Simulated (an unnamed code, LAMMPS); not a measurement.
**What do other settings change for liquid 53SiO2-47Li2O (mol %) at 2000 K (102 atoms)?**

Density of this cell: 2.33 g/cm³. The cell holds 102 atoms: 18 Si, 32 Li and 52 O. Its edges and angles: a = 10.361 Å, b = 10.361 Å, c = 10.361 Å, α = 90.0°, β = 90.0°, γ = 90.0°. 102 atoms (18 Si, 32 Li, 52 O) placed at random at 2.33 g/cm³, melted at 4000 K for 10 ps at fixed volume with the Morse and Coulomb pair potential with partial charges (Pedone, Malavasi, Menziani, Cormack and Segre, J. Phys. Chem. B 110, 11780 (2006)). Snapshot at the end of a hold of 10 ps at 2000 K and fixed volume.

Geometry: as built.

Reference run: Kohn-Sham DFT, PBE, PAW (set soft_2), plane waves (unnamed code), cutoff 420 eV, Γ point, gaussian smearing of 0.05 eV.

* r.m.s. force component: 1.987 eV/Å
* pressure: 7.037 GPa
* gap (highest filled to lowest empty level): 1.969 eV
* SCF cycles: 10
* time: 15 s on 4 threads of Arm Neoverse V2, shared host

Variants, in no order:
A. own harder PAW set (930 eV)
B. cutoff 250 eV
C. support functions medium

**Question.** Rank the variants by how far their forces lie from the reference's, least first.

C, A, B.

| variant | Δ force, r.m.s. (meV/Å) | share of r.m.s. force (%) |
| --- | --- | --- |
| C. support functions medium | 0.617 | 0.031 |
| A. own harder PAW set (930 eV) | 8.77 | 0.441 |
| B. cutoff 250 eV | 159 | 8.00 |

[Hosts, paths, dates, database ids (printed as entryN), source tags and the programs' standing remarks are cut or masked in the printed files.]
